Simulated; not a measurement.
# GdSF: parallel and opposed starts, part 2 of 2

Aim: find out whether GdSF carries moments, and which collinear order costs least.

Plane-wave spin-polarised DFT; first run at LDA with U = 6 eV on Gd f; each input names its own settings.

So far. Step 3 (Run 2 (antiferro q=(1/2,1/2,0) +−+−)): The run ends antiferromagnetic, with moments up to 6.92 μB, 0.204 meV an atom above the first run in free energy. Step 4 (Order 3, typed as antiferro +−): The run ends antiferromagnetic, with moments up to 6.92 μB, 0.270 meV an atom above the first run in free energy.

## (5) Run 4 (antiferro q=(0,0,1/2) +−+−)

Level of this step: LDA with U = 6 eV on Gd f; plane-wave spin-polarised DFT, collinear, default PAW files, self-consistent single point.

The density is converged from the given moments; the state reached depends on that start.

This order needs a doubled cell of 12 atoms.

Input file input.yaml:

```yaml
crystal:
  lattice:
    - [3.8297, 0.0, 0.0]
    - [0.0, 3.8297, 0.0]
    - [0.0, 0.0, 13.7058]
  atoms:
    - { symbol: Gd, position: [0.5, 0.0, 0.11475], spin: 7.0 }
    - { symbol: Gd, position: [0.5, 0.0, 0.61475], spin: -7.0 }
    - { symbol: Gd, position: [0.0, 0.5, 0.38525], spin: 7.0 }
    - { symbol: Gd, position: [0.0, 0.5, 0.88525], spin: -7.0 }
    - { symbol: S, position: [0.5, 0.0, 0.3225] }
    - { symbol: S, position: [0.5, 0.0, 0.8225] }
    - { symbol: S, position: [0.0, 0.5, 0.1775] }
    - { symbol: S, position: [0.0, 0.5, 0.6775] }
    - { symbol: F, position: [0.0, 0.0, 0.0] }
    - { symbol: F, position: [0.0, 0.0, 0.5] }
    - { symbol: F, position: [0.5, 0.5, 0.0] }
    - { symbol: F, position: [0.5, 0.5, 0.5] }
magnetization:
  spin_polarized: true
kpoints:
  mp_grid: { grid: [8, 8, 3] }
hamiltonian:
  xc: lda
  hubbard:
    sites: [{ species: Gd, l: f, u_eff: 6.0 }]
    projectors: ortho-atomic
scf:
  occupations: { method: fermi_dirac, width: 0.02 }
checkpoint:
  write: ground.run
  compress: false
  write_wavefunctions: false
  write_every: 100000
```

Command:

```
> dft run input.yaml --threads 4 --pin off --max-ram 8192MiB --backend cpu --events-out ev --progress --plain --runs-dir out
```

Numbers of over 12 decimals in the logs are rounded to 6 here.

Log:

```text
[...]
Crystal: 12 atoms, lattice volume = 201.018 Å³
Basis set: ecut = 420 eV, 3917 PW (Γ)
Bands: 92, of which v1, the nominal top of the filled ones, is band 62 counted from 1 (61 counted from 0)
Symmetry: 16 space group operations
[...]
k-points: 30 of 192
[...]
Free energy (F): -43185.351174 eV
[...]
Internal energy: -43185.351174 eV  (E = F + TS)
E sigma→0 (E₀):  -43185.351174 eV
Fermi energy:    11.435898 eV
[...]
Occupation matrices written to <dir>
[key lines of the parts left out:]
SCF converged after 17 iterations (11 of them in the search for the orbital order of the open f shells)
Magnetization: 0.0000 μB (62.0000 up, 62.0000 down)
```

Wall time 58 s (4 threads of Arm Neoverse V2, shared host); peak memory 1.4 GiB; 3.8 min of CPU time.

The run ends antiferromagnetic, with moments up to 6.92 μB, 0.150 meV an atom above the first run in free energy.

## (6) Run 5 (antiferro q=(0,0,1/2) +−−+)

This order needs a doubled cell of 12 atoms.

input.yaml, as its differences from that of step 5:

```diff
@@ -8,4 +8,4 @@
     - { symbol: Gd, position: [0.5, 0.0, 0.61475], spin: -7.0 }
-    - { symbol: Gd, position: [0.0, 0.5, 0.38525], spin: 7.0 }
-    - { symbol: Gd, position: [0.0, 0.5, 0.88525], spin: -7.0 }
+    - { symbol: Gd, position: [0.0, 0.5, 0.38525], spin: -7.0 }
+    - { symbol: Gd, position: [0.0, 0.5, 0.88525], spin: 7.0 }
     - { symbol: S, position: [0.5, 0.0, 0.3225] }
```

Log:

```text
[...]
Crystal: 12 atoms, lattice volume = 201.018 Å³
Basis set: ecut = 420 eV, 3917 PW (Γ)
Bands: 92, of which v1, the nominal top of the filled ones, is band 62 counted from 1 (61 counted from 0)
Symmetry: 16 space group operations
[...]
k-points: 30 of 192
[...]
Free energy (F): -43185.352113 eV
[...]
Internal energy: -43185.352113 eV  (E = F + TS)
E sigma→0 (E₀):  -43185.352113 eV
Fermi energy:    11.387613 eV
[...]
Occupation matrices written to <dir>
[key lines of the parts left out:]
SCF converged after 17 iterations (11 of them in the search for the orbital order of the open f shells)
Magnetization: 0.0000 μB (62.0000 up, 62.0000 down)
```

Wall time 59 s (4 threads); peak memory 1.4 GiB; 3.8 min of CPU time.

The run ends antiferromagnetic, with moments up to 6.92 μB, 0.0714 meV an atom above the first run in free energy.

## (7) Energies of the orders

Lowest of the starts tried; no proof of the ground state. Ranking, by row:

```
                 typed order        final state  order kept  energy over the lowest (meV an atom)  energy (meV a magnetic atom)  largest moment (μB)  net moment (μB a cell)  atoms
                    ferro ++      ferromagnetic         yes                                     0                             0                6.919                      14      6
  antiferro q=(0,0,1/2) +--+  antiferromagnetic         yes                                 0.071                         0.214                 6.92                       0     12
  antiferro q=(0,0,1/2) +-+-  antiferromagnetic         yes                                  0.15                         0.449                6.918                       0     12
antiferro q=(1/2,1/2,0) +-+-  antiferromagnetic         yes                                 0.204                         0.613                6.919                       0     12
                antiferro +-  antiferromagnetic         yes                                  0.27                         0.811                6.919                       0      6
```

## (8) Against a Heisenberg model

Couplings from a run on the lowest state (constrained moments), for some of the shells:

```
 pair  distance (Å)  mean J (meV)  range within the shell (meV)
Gd–Gd          3.83        0.0699                             0
Gd–Gd          4.15        0.0756                             0
Gd–Gd          4.59        0.0697                             0
Gd–Gd          5.42        -0.220                             0
Gd–Gd          6.82       0.00245                             0
Gd–Gd          6.85      -0.00377                             0
Gd–Gd          7.10      -0.00448                             0
Gd–Gd          7.66       0.00376                             0
```

With E = −Σ J e·e over ordered pairs, summed pair by pair out to 11.69 Å, the orders cost (meV a magnetic atom):

```
                 typed order  self-consistent  from the couplings
                    ferro ++              0.0                 0.0
  antiferro q=(0,0,1/2) +--+              0.2                 0.3
  antiferro q=(0,0,1/2) +-+-              0.4                 0.6
antiferro q=(1/2,1/2,0) +-+-              0.6                 1.0
                antiferro +-              0.8                 1.0
```

## (9) Outcome

| Quantity | Value |
| --- | --- |
| lowest state found | ferromagnetic (typed ferro ++) |
| largest site moment in that state | 6.92 μB |
| net moment a cell in that state | 14 μB |
| next state | antiferromagnetic, 0.214 meV a magnetic atom higher |

What this shows: Of the runs that finished, the ferromagnetic state from the start «ferro ++» lies lowest, with moments up to 6.92 μB, 0.21 meV a magnetic atom below the next, an antiferromagnetic state. The two lowest states lie so close that the mesh, the functional or spin–orbit coupling could swap them. The moments on Gd change by no more than 1 % between the orders, so they keep their size. A coupling run on the lowest state with moments reads a negative rotation (-2.3 meV a cell at q = (0.00, 0.40, 0.00) of its cell, a point of a coarse mesh), so another order, collinear or not, may lie lower; for orders in the ranking the self-consistent energies outweigh this reading. The couplings rank the orders as the self-consistent runs do; the largest miss is 0.338 meV, on an order at 0.613 meV.

Caveats: Only the starts of this study were tried, which is no proof of the ground state: further patterns and wavevectors are not in the ranking. The cell is a database entry; whether it is the phase that this substance takes at low temperature was not checked, so the results belong to this structure alone. The 4f shell is half filled, so it carries no orbital moment to first order.

[Logs and program files are shortened in this print: banners, set-up blocks, solver, clock and traceback lines can be left out without a mark of their own.]

[Logs are printed without paths, hosts, clocks, repeated set-up lines and the standing remarks that a program may print on its own settings, such as how far it seeks lower states.]

[Hosts, paths, dates, database ids (printed as entryN), source tags and the programs' standing remarks are cut or masked in the printed files.]

[Where a cell is said to come from a database of computed structures, the database is the Materials Project.]
